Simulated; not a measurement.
# Ni_Si (0) in a 108-atom cell of SiC (P6_3mc), part 2 of 2

One charge state (0) of a substitutional impurity in SiC (P6_3mc), run in a cell of 108 host atoms with 1 Si taken out and 1 Ni put in.

Plane-wave PAW DFT, r2SCAN; relaxation and single points of a defect supercell.

So far: Starting point; Relaxation, r2SCAN.

## Step 2: Relaxation, r2SCAN (continued)

Level of this step: plane-wave PAW DFT, r2SCAN; relaxation of all atoms of a defect supercell; PAW set soft_1.

The steps of the relaxation:

```
step  energy less that of the first step (eV)  largest force component (eV/Å)
   1                                   0.0000                          2.4935
   2                                  -2.7249                          1.3418
   3                                  -3.6853                          0.4674
   4                                  -3.6820                          0.4978
   5                                  -3.7202                          0.0885
   6                                  -3.7206                          0.0152
   7                                  -3.7206                          0.0155
```

Relaxation step 4 was tried and not accepted.

The atoms that moved most (Å, from the sites as typed, ahead of the random displacement, the mean shift of all atoms taken out):

```
atom      dx      dy      dz  length
 C71  -0.042   0.023   0.058   0.075
C104   0.025  -0.015  -0.062   0.068
 C59  -0.039  -0.052   0.013   0.067
C107   0.025   0.060   0.012   0.066
Si63  -0.004   0.002   0.029   0.030
Si29  -0.022   0.003  -0.016   0.027
Si89  -0.013   0.018  -0.016   0.027
Si51  -0.014   0.013  -0.002   0.020
```

The largest force component ends at 0.0155 eV/Å, within the tolerance of 0.02 eV/Å. The energy fell by 3.72 eV, counted from the randomly displaced start.

Neighbours of Ni101 at the end:

```
atom  distance (Å)
 C71         1.939
C107         1.949
 C59         1.949
C104         1.950
Si62         3.056
Si77         3.064
Si65         3.065
Si29         3.070
Si89         3.070
Si99         3.084
Si51         3.084
Si53         3.090
 Si5         3.090
Si50         3.093
Si98         3.093
Si63         3.106
```

## Step 3: Levels and charges at this geometry

Defect states can disperse in a cell of this size, so the energy is taken again at a 2×2×2 shifted mesh, on the relaxed structure. This run also reports how far each state near the gap is spread, and the spin density at the nuclei.

The sampling is now a 2×2×2 shifted mesh.

The input, q0_M2.point/input.yaml:

```yaml
crystal:
  checkpoint: "../q0_M2.relax.run"
  host: checkpoint
basis:
  ecutwfc: 500
  xc_grid: 2
hamiltonian:
  xc: r2scan
  pseudopotentials: { kind: paw, paw: { folder: soft_1 } }
kpoints:
  mp_grid: { grid: [2, 2, 2], shift: [0.5, 0.5, 0.5] }
magnetization:
  spin_polarized: true
  initial_magnetization: 2
  spin_locking: { lock_magnetization: hard }
scf:
  occupations: { method: fermi_dirac, width: 0.01 }
  max_iter: 100
output:
  forces: true
  eigenvalues: true
  charged_corrections:
    epsilon: [7.09, 7.09, 7.35]
    static_epsilon: [10.43, 10.43, 10.95]
    defect_position: [0.666667, 0.666667, 0.499722]
  eigenstates: { localisation: true }
  populations: true
  efg: {}
  band_densities: [{ bands: [v1, v1] }, { bands: [c1, c1] }]
  write_density: true
  write_potential: true
  volumetric_format: npy
checkpoint:
  read: "../q0_M2.relax.run"
  write: "../q0_M2.point.run"
  compress: false
  write_wavefunctions: false
  write_every: 100000
```

The run is started by

```
$ dft run input.yaml --threads 4 --pin off --max-ram 15073MiB --backend cpu --events-out ev --progress --plain --runs-dir out
```

Numbers of over 12 decimals in the logs are rounded to 6 here.

The log of the run:

```text
[...]
crystal.checkpoint: the structure is that of <dir>, a `relax` run, at its step 7: its result, under r2scan at a charge of 0 e; 108 atoms read, 0 with a starting moment; crystal.structure_sha256 for this input is
[...]
Crystal: 108 atoms, lattice volume = 1116.095 Å³
Basis set: ecut = 500 eV, 28399 PW (Γ), exchange–correlation on 144×144×240 points (8 copies of the dense FFT grid, shifted against one another)
Bands: 332, of which v1, the nominal top of the filled ones, is band 223 counted from 1 (222 counted from 0)
Symmetry: 1 space group operations
[...]
k-points: 4 of 8 (time reversal used)
[...]
Stability of the state it starts from, as read at its close in the collinear treatment: not read, because the mixer in use, unlike msr1, does not test its closes by its own steps (another_mixer); its run was given moments
Starting moments: Σ|m| = 2 μB on 108 of 108 sites; this step starts from the density that it was given
[...]
SCF iter   1: F=—  HF=-53333.716872 eV  |F-HF|=—  |Δ(HF+E_count)|=         —  Δρ=2.71e-3 (↑2.71e-3 ↓1.78e-3)  dr2=1.74e-1  dr2_τ=1.97e-3  dr2_m=1.59e-2  M=2.000 μB ∫|m|=2.136 μB  β_m=1.20  ethr=4.13e-5  ⟨swp⟩=7.2  Hψ=19087  notcnv=0
[...]
spin=Collinear: Kerker preconditioning applied to the charge; magnetization (m = ρ↑ − ρ↓) channel mixes plain (no charge-response kernel on spin).
SCF iter   2: F=—  HF=-53333.728394 eV  |F-HF|=—  |Δ(HF+E_count)|=   1.15e-2  Δρ=1.80e-3 (↑1.80e-3 ↓1.47e-3)  dr2=1.22e-1  dr2_τ=3.39e-4  dr2_m=2.72e-3  M=2.000 μB ∫|m|=2.162 μB  β_m=1.20  ethr=3.90e-5  ⟨swp⟩=2.9  Hψ=5755  notcnv=0  κ⁻¹=1.0e0(r=1)
[...]
SCF iter  13: F=-53333.742490 eV  HF=-53333.742490 eV  |F-HF|=2.93e-8  |Δ(HF+E_count)|=   1.52e-7  Δρ=1.19e-6 (↑1.19e-6 ↓1.05e-6)  dr2=2.72e-8  dr2_τ=5.11e-10  dr2_m=4.06e-9  M=2.000 μB ∫|m|=2.166 μB  ethr=2.24e-11  ⟨swp⟩=12.8  Hψ=17128  notcnv=0
SCF 1 converged in 13 iterations: F = -53333.742490 eV  dr2 = 2.72e-8
[...]
this state was not tested for a lower state beside it, because the mixer in use, unlike msr1, does not test its closes by its own steps (another_mixer; see scf.mixing.algorithm and scf.lower_state_search)
SCF converged after 13 iterations
Magnetization: 2.0000 μB (224.0000 up, 222.0000 down)
Absolute magnetization: 2.1675 μB (∫|ρ↑−ρ↓|, with the PAW one-centre terms)
[...]
Per-site moments (μB) at R_I (Å): [(2.771299153539419e-5, 0.776175), (-0.000316438, 0.776507), (0.000124948, 0.776801), [... 105 left out ...]
Free energy (F): -53333.742490 eV
[...]
Internal energy: -53333.740456 eV  (E = F + TS)
E sigma→0 (E₀):  -53333.741473 eV
Entropy (-TS):   -0.002034 eV (-0.019 meV/atom)
Fermi energy:    10.082899 (↑ 10.082899, ↓ 9.921262) eV
[...]
--- Forces (eV/Å), atoms counted from 1 ---
  atom   1  Si     0.05206051    -0.02670059     0.05289194
  atom   2  Si    -0.01749413     0.01175608    -0.01633745
  [... 26 atoms left out ...]
  atom  29  Si     0.14272984     0.03601970     0.08686805
  [... 29 atoms left out ...]
  atom  59  C      0.60637384    -0.00593015     0.25481346
  [... 2 atoms left out ...]
  atom  62  Si     0.09938152    -0.06256279     0.02005373
  [... 8 atoms left out ...]
  atom  71  C     -0.26512838     0.14871595    -0.22872850
  [... 5 atoms left out ...]
  atom  77  Si    -0.15732536    -0.22508919     0.07839042
  [... 11 atoms left out ...]
  atom  89  Si     0.04281762    -0.13244529     0.08072942
  [... 9 atoms left out ...]
  atom  99  Si     0.06033799    -0.01752989     0.11208294
  [... 1 atom left out ...]
  atom 101  Ni    -0.07097607     0.04426957    -0.01670694
  [... 2 atoms left out ...]
  atom 104  C     -0.23662708     0.13712066    -0.15923761
  [... 2 atoms left out ...]
  atom 107  C      0.32040681    -0.53306226     0.26385485
  [... 1 atom left out ...]
  max |Σ_I F_I| component: 8.74e-2 eV/Å
--- PAW observables at the nuclei: V_zz in 10²¹ V/m², potentials from the cell's mean, atoms counted from 1 ---
  [... 56 lines on atoms farther from the defect left out ...]
  atom  29  Si V_zz =    +0.901217   η = 0.5385   by run symmetry: allowed
            electrostatic potential = -1361.456475 V   contact ρ = 12850.960998 e/Å³   contact ρ_s (e/Å³): all electrons +0.081040, valence +0.080672
  [... 58 lines on atoms farther from the defect left out ...]
  atom  59  C  V_zz =    +1.964522   η = 0.0860   by run symmetry: allowed
[...]
atom  62  Si V_zz =    +0.595380   η = 0.4640   by run symmetry: allowed
[...]
atom  71  C  V_zz =    +1.316570   η = 0.3709   by run symmetry: allowed
[...]
atom  77  Si V_zz =    +0.888180   η = 0.1650   by run symmetry: allowed
[...]
atom  89  Si V_zz =    +0.901794   η = 0.5296   by run symmetry: allowed
[...]
atom  99  Si V_zz =    +0.613909   η = 0.6281   by run symmetry: allowed
[...]
atom 101  Ni V_zz =    -5.236801   η = 0.3296   by run symmetry: allowed
[...]
atom 104  C  V_zz =    +0.713308   η = 0.0667   by run symmetry: allowed
[...]
atom 107  C  V_zz =    +1.902089   η = 0.0885   by run symmetry: allowed
[...]
--- Band table (eV; the first three rows and the last of 8) ---
[...]
[... further k-points left out ...]
--- Löwdin populations: 108 sites ---
  site symbol       q [e]    m [muB]
     0     Si      2.9320     0.0001
     1     Si      2.9334    -0.0005
  [... 26 atoms left out ...]
    28     Si      2.9680     0.0058
  [... 29 atoms left out ...]
    58      C      4.9009     0.1085
  [... 2 atoms left out ...]
    61     Si      2.9503    -0.0011
  [... 8 atoms left out ...]
    70      C      4.9250     0.2184
  [... 5 atoms left out ...]
    76     Si      2.9670     0.0009
  [... 11 atoms left out ...]
    88     Si      2.9682     0.0059
  [... 9 atoms left out ...]
    98     Si      2.9608     0.0050
  [... 1 atom left out ...]
   100     Ni     17.0128     0.9763
  [... 2 atoms left out ...]
   103      C      4.9828     0.2947
  [... 2 atoms left out ...]
   106      C      4.9043     0.1158
  [... 1 atom left out ...]
  spilling = 0.010001 (of n_electrons = 446.000000)
--- Band densities, each state counted as filled ---
  window                                       electrons  max residual (eV)  cut levels
  bands: [v1, v1]                    1.000000 + 1.000000             3.5e-4           0
  bands: [c1, c1]                    1.000000 + 1.000000             2.4e-4           0
```

Wall time 6.1 min (4 threads of Intel Xeon 6975P-C (Granite Rapids), shared host); peak memory 9.4 GiB.

Under r2SCAN at a 2×2×2 shifted mesh the largest force component on this structure is 0.61 eV/Å, so it isn't at rest in these settings.

From eigenstates.tsv, first k-point; energies on the run's zero. The participation number counts the atoms that a state is spread over, of 108; bands count from 0.

```
spin  band  energy (eV)  occupation  participation  largest share on  share
down   216        8.760        1.00           58.4             Ni101   0.07
down   217        8.845        1.00           29.2             Ni101   0.15
down   218        8.891        1.00           45.5             Ni101   0.11
down   219        8.965        1.00           69.5             Ni101   0.05
down   220        9.013        1.00           64.6             Ni101   0.06
down   221        9.134        1.00           77.7             Ni101   0.03
down   222       10.500        0.00            4.0             Ni101   0.47
down   223       10.858        0.00            5.3             Ni101   0.39
down   224       10.909        0.00            5.4             Ni101   0.40
down   225       12.354        0.00           90.9              Si16   0.02
down   226       12.408        0.00           84.1               Si4   0.02
  up   218        8.836        1.00           73.5               C56   0.02
  up   219        8.917        1.00           71.3               C24   0.03
  up   220        8.975        1.00           73.7               C91   0.03
  up   221        9.089        1.00           77.2               C10   0.02
  up   222        9.601        1.00            8.4             Ni101   0.27
  up   223        9.861        1.00            9.5             Ni101   0.22
  up   224       10.111        0.06            8.7             Ni101   0.25
  up   225       12.335        0.00           93.0              Si16   0.02
  up   226       12.370        0.00           93.0               Si4   0.02
  up   227       12.618        0.00           94.3               Si3   0.02
  up   228       12.655        0.00           83.5              Si15   0.03
```

Löwdin populations of the atoms near the centre, and their excess over far atoms of the same element, which can also hold differences between inequivalent host sites (the log counts sites from 0):

```
 atom  distance from the centre (Å)  electrons  excess
Ni101                          0.02     17.013       -
 C107                          1.93      4.904  -0.073
  C59                          1.94      4.901  -0.076
 C104                          1.95      4.983   0.006
  C71                          1.96      4.925  -0.052
 Si29                          3.05      2.968   0.026
 Si89                          3.06      2.968   0.026
 Si62                          3.07      2.950   0.009
```

The largest moments in the atoms' spheres: Ni101 1.00, C104 0.13, C71 0.10, C107 0.05, C59 0.05, C69 0.01 μB.

Contact couplings A = (2/3) μ0 ge μB gN μN ρs / (2S h), for each element's most abundant magnetic isotope:

```
 atom  isotope  distance from the centre (Å)  contact spin density (e/Å³)  A (MHz)
 C104      13C                          1.95                        0.390     32.5
  C71      13C                          1.96                        0.287     23.9
 C107      13C                          1.93                        0.226     18.8
Ni101     61Ni                          0.02                       -0.632     18.7
  C59      13C                          1.94                        0.217     18.0
  C11      13C                          4.74                        0.104      8.7
  C35      13C                          4.74                        0.104      8.7
  C47      13C                          4.74                        0.101      8.4
 Si53     29Si                          3.10                        0.102     -6.7
  C69      13C                          4.77                       0.0790      6.6
```

Spin density in the ac plane at fractional y = 0.667, through the centre, with atoms of Si and C and Ni within 0.45 Å of it.

Ten even steps from '_' (0.0 e/Å³) to '@' (2.2 e/Å³), each cell a mean:
```
____________________________________________________
____________________________________________________
____________________________________________________
____________________________________________________
____________________________________________________
____________________________________________________
____________________________________________________
____________________________________________________
____________________________________________________
____________________________________________________
____________________________________________________
________________________________--@@==______________
________________________________::++::______________
____________________________________________________
____________________________________________________
____________________________________________________
____________________________________________________
____________________________________________________
____________________________________________________
____________________________________________________
____________________________________________________
____________________________________________________
____________________________________________________
____________________________________________________
```
Columns run along a (9.2 Å), rows up along c (15.1 Å). Atoms in or near the plane, at fractional coordinates: Si at (0.00, 0.50), Si at (0.00, 0.00), C at (0.00, 0.87), C at (0.00, 0.37), Si at (0.33, 0.50), Si at (0.33, 0.00), C at (0.33, 0.87), C at (0.33, 0.37), Ni at (0.66, 0.50), Si at (0.67, 0.00), C at (0.67, 0.87), C at (0.67, 0.37).

Electrostatic potential energy in the ac plane at fractional y = 0.667, through the centre, with atoms of Si and C and Ni within 0.45 Å of it. With pseudopotentials it is smooth inside the atoms' cores, unlike the true potential.

Ten even steps from '_' (-26 eV) to '@' (13 eV), each cell a mean:
```
::..++%%@@@@**::....::##@@@@%%++..::..--%%@@@@##--..
++##%%@@@@@@@@##++++##@@@@@@@@%%**++**%%@@@@@@@@%%**
__::##%%%%@@%%--____==%%%%%%@@##..____**%%%%%%%%++__
..--####**##%%++....++####**####--..::**##****##**::
@@@@%%######%%@@@@@@@@%%####%%@@@@@@@@@@%%####%%@@@@
@@@@@@@@@@@@@@@@@@@@@@@@@@@@@@@@@@@@@@@@@@@@@@@@@@@@
@@@@@@%%%%%%@@@@@@@@@@@@%%%%%%@@@@@@@@@@%%%%%%@@@@@@
@@@@%%##**##%%@@@@@@@@%%****##%%@@@@@@%%##****%%@@@@
@@@@%%######%%@@@@@@@@%%####%%%%@@@@@@@@%%####%%@@@@
@@@@@@@@@@@@@@@@@@@@@@@@@@@@@@@@@@@@@@@@@@@@@@@@@@@@
==**%%@@@@@@%%**====##%%@@@@@@%%**++**%%@@@@@@%%##++
--__++%%@@%%++..----..**%%@@%%==++%%**==%%@@%%**..::
::..++%%@@%%**::....::##@@@@%%++==**====%%@@@@##::..
++##%%@@@@@@@@##++++##@@@@@@@@@@##**##%%@@@@@@@@%%**
__::##@@%%%%%%--____==%%%%%%@@##::__..**@@@@%%%%++__
..--####**####==....++%%##**####::__..**##****##**::
@@@@%%##**##%%@@@@@@@@%%######%%@@%%@@@@%%####%%@@@@
@@@@@@@@@@@@@@@@@@@@@@@@@@@@@@@@@@@@@@@@@@@@@@@@@@@@
@@@@@@%%%%%%@@@@@@@@@@@@%%%%%%@@@@@@@@@@@@%%%%@@@@@@
@@@@%%##**##%%@@@@@@@@%%****##%%@@@@@@%%##****%%@@@@
@@@@%%######%%@@@@@@@@%%####%%%%@@@@@@%%%%####%%@@@@
@@@@@@@@@@@@@@@@@@@@@@@@@@@@@@@@@@@@@@@@@@@@@@@@@@@@
==**%%@@@@@@%%**====##%%@@@@@@%%++==++##%%@@@@%%##++
==..==%%@@%%++..----..**%%@@%%--..==..::##%%%%##::::
```
Columns run along a (9.2 Å; values clipped at the 3rd and 97th percentile), rows up along c (15.1 Å). Atoms in or near the plane, at fractional coordinates: Si at (0.00, 0.50), Si at (0.00, 0.00), C at (0.00, 0.87), C at (0.00, 0.37), Si at (0.33, 0.50), Si at (0.33, 0.00), C at (0.33, 0.87), C at (0.33, 0.37), Ni at (0.66, 0.50), Si at (0.67, 0.00), C at (0.67, 0.87), C at (0.67, 0.37).

Valence density in the ac plane at fractional y = 0.667, through the centre, with atoms of Si and C and Ni within 0.45 Å of it. It is the smooth field of the valence electrons, not physical close to the nuclei.

Values in e/Å³, 13 rows by 16 columns, each cell a mean:
```
 1  0  0  0  0  1  0  0  0  0  1  0  0  0  0  0
 2  1  0  0  1  2  1  0  0  1  2  1  1  0  1  1
 0  0  0  0  0  0  0  0  0  0  0  0  0  0  0  0
 0  0  1  0  0  0  0  0  1  0  0  0  0  1  0  0
 0  0  0  0  0  0  0  0  0  0  0  0  0  0  0  0
 0  0  0  0  0  0  0  0  0  0  1  1  0  0  0  0
 0  0  0  0  0  0  0  0  0  2 20 11  1  0  0  0
 1  1  0  0  1  1  1  0  0  0  1  1  0  0  0  1
 1  1  0  0  1  1  1  0  0  1  1  1  1  0  0  1
 0  0  0  0  0  0  0  0  0  0  0  0  0  0  0  0
 0  0  1  1  0  0  0  1  1  0  0  0  0  1  0  0
 0  0  0  0  0  0  0  0  0  0  0  0  0  0  0  0
 0  0  0  0  0  0  0  0  0  0  0  0  0  0  0  0
```
Columns run along a (9.2 Å), rows up along c (15.1 Å). Atoms in or near the plane, at fractional coordinates: Si at (0.00, 0.50), Si at (0.00, 0.00), C at (0.00, 0.87), C at (0.00, 0.37), Si at (0.33, 0.50), Si at (0.33, 0.00), C at (0.33, 0.87), C at (0.33, 0.37), Ni at (0.66, 0.50), Si at (0.67, 0.00), C at (0.67, 0.87), C at (0.67, 0.37).

From the caveats of place-levels on the r2SCAN run of this state at a 2×2×2 shifted mesh, each cut to its opening words:

- charge 0 (2 μB): flagged: stability check not made

## Step 4: Summary of results

```
charge                                                                 : 0
total moment                                                           : 2.00 μB, locked in the input
energy gained in the first finished relaxation of this state as set up : 3.72 eV, from the randomly displaced start
largest displacement from the ideal sites                              : 0.08 Å
neighbours of Ni101                                                    : C 1.94, C 1.95, C 1.95, C 1.95, Si 3.06, Si 3.06, Si 3.07, Si 3.07, Si 3.07, Si 3.08, Si 3.08, Si 3.09, Si 3.09, Si 3.09 Å
move of Ni101 off its site                                             : 0.02 Å
states at the filling edge                                             : filled in part
largest moment in an atom's sphere                                     : 1.00 μB on Ni101
```

At charge 0 the cell relaxes by 3.72 eV from its start (a figure that depends in part on that start) in its first finished relaxation; after the last one (r2SCAN) atoms stand up to 0.08 Å from the ideal sites. place-levels (r2SCAN) holds charge 0 at 2 μB (lowest) and 0 μB (0.43 eV over the lowest), and puts (+1/0) at 0.31 eV and (0/−1) at 1.15 eV above the valence top, with a gap of 2.37 eV. The energy fell by 3.721 eV from the randomly displaced start; against the sites as typed, C71 ends farthest off, by 0.08 Å, once the mean shift is taken out. Under r2SCAN at a 2×2×2 shifted mesh, some levels at the filling edge are filled in part, under a smearing of 0.01 eV. Limits: r2SCAN makes the gap too small and tends to spread out bound carriers; force components of up to 0.61 eV/Å remain in a run at the final settings.

[Logs are printed without paths, hosts, clocks, repeated set-up lines and the standing remarks that a program may print on its own settings, such as how far it seeks lower states.]

[Hosts, paths, dates, database ids (printed as entryN), source tags and the programs' standing remarks are cut or masked in the printed files.]

[A defect's name tells the site on which it was built; relaxed atoms can leave that site.]

[For some hosts the program warned that the k-mesh of the response run may be too coarse for force constants and the static dielectric constant; such warnings are not shown here.]
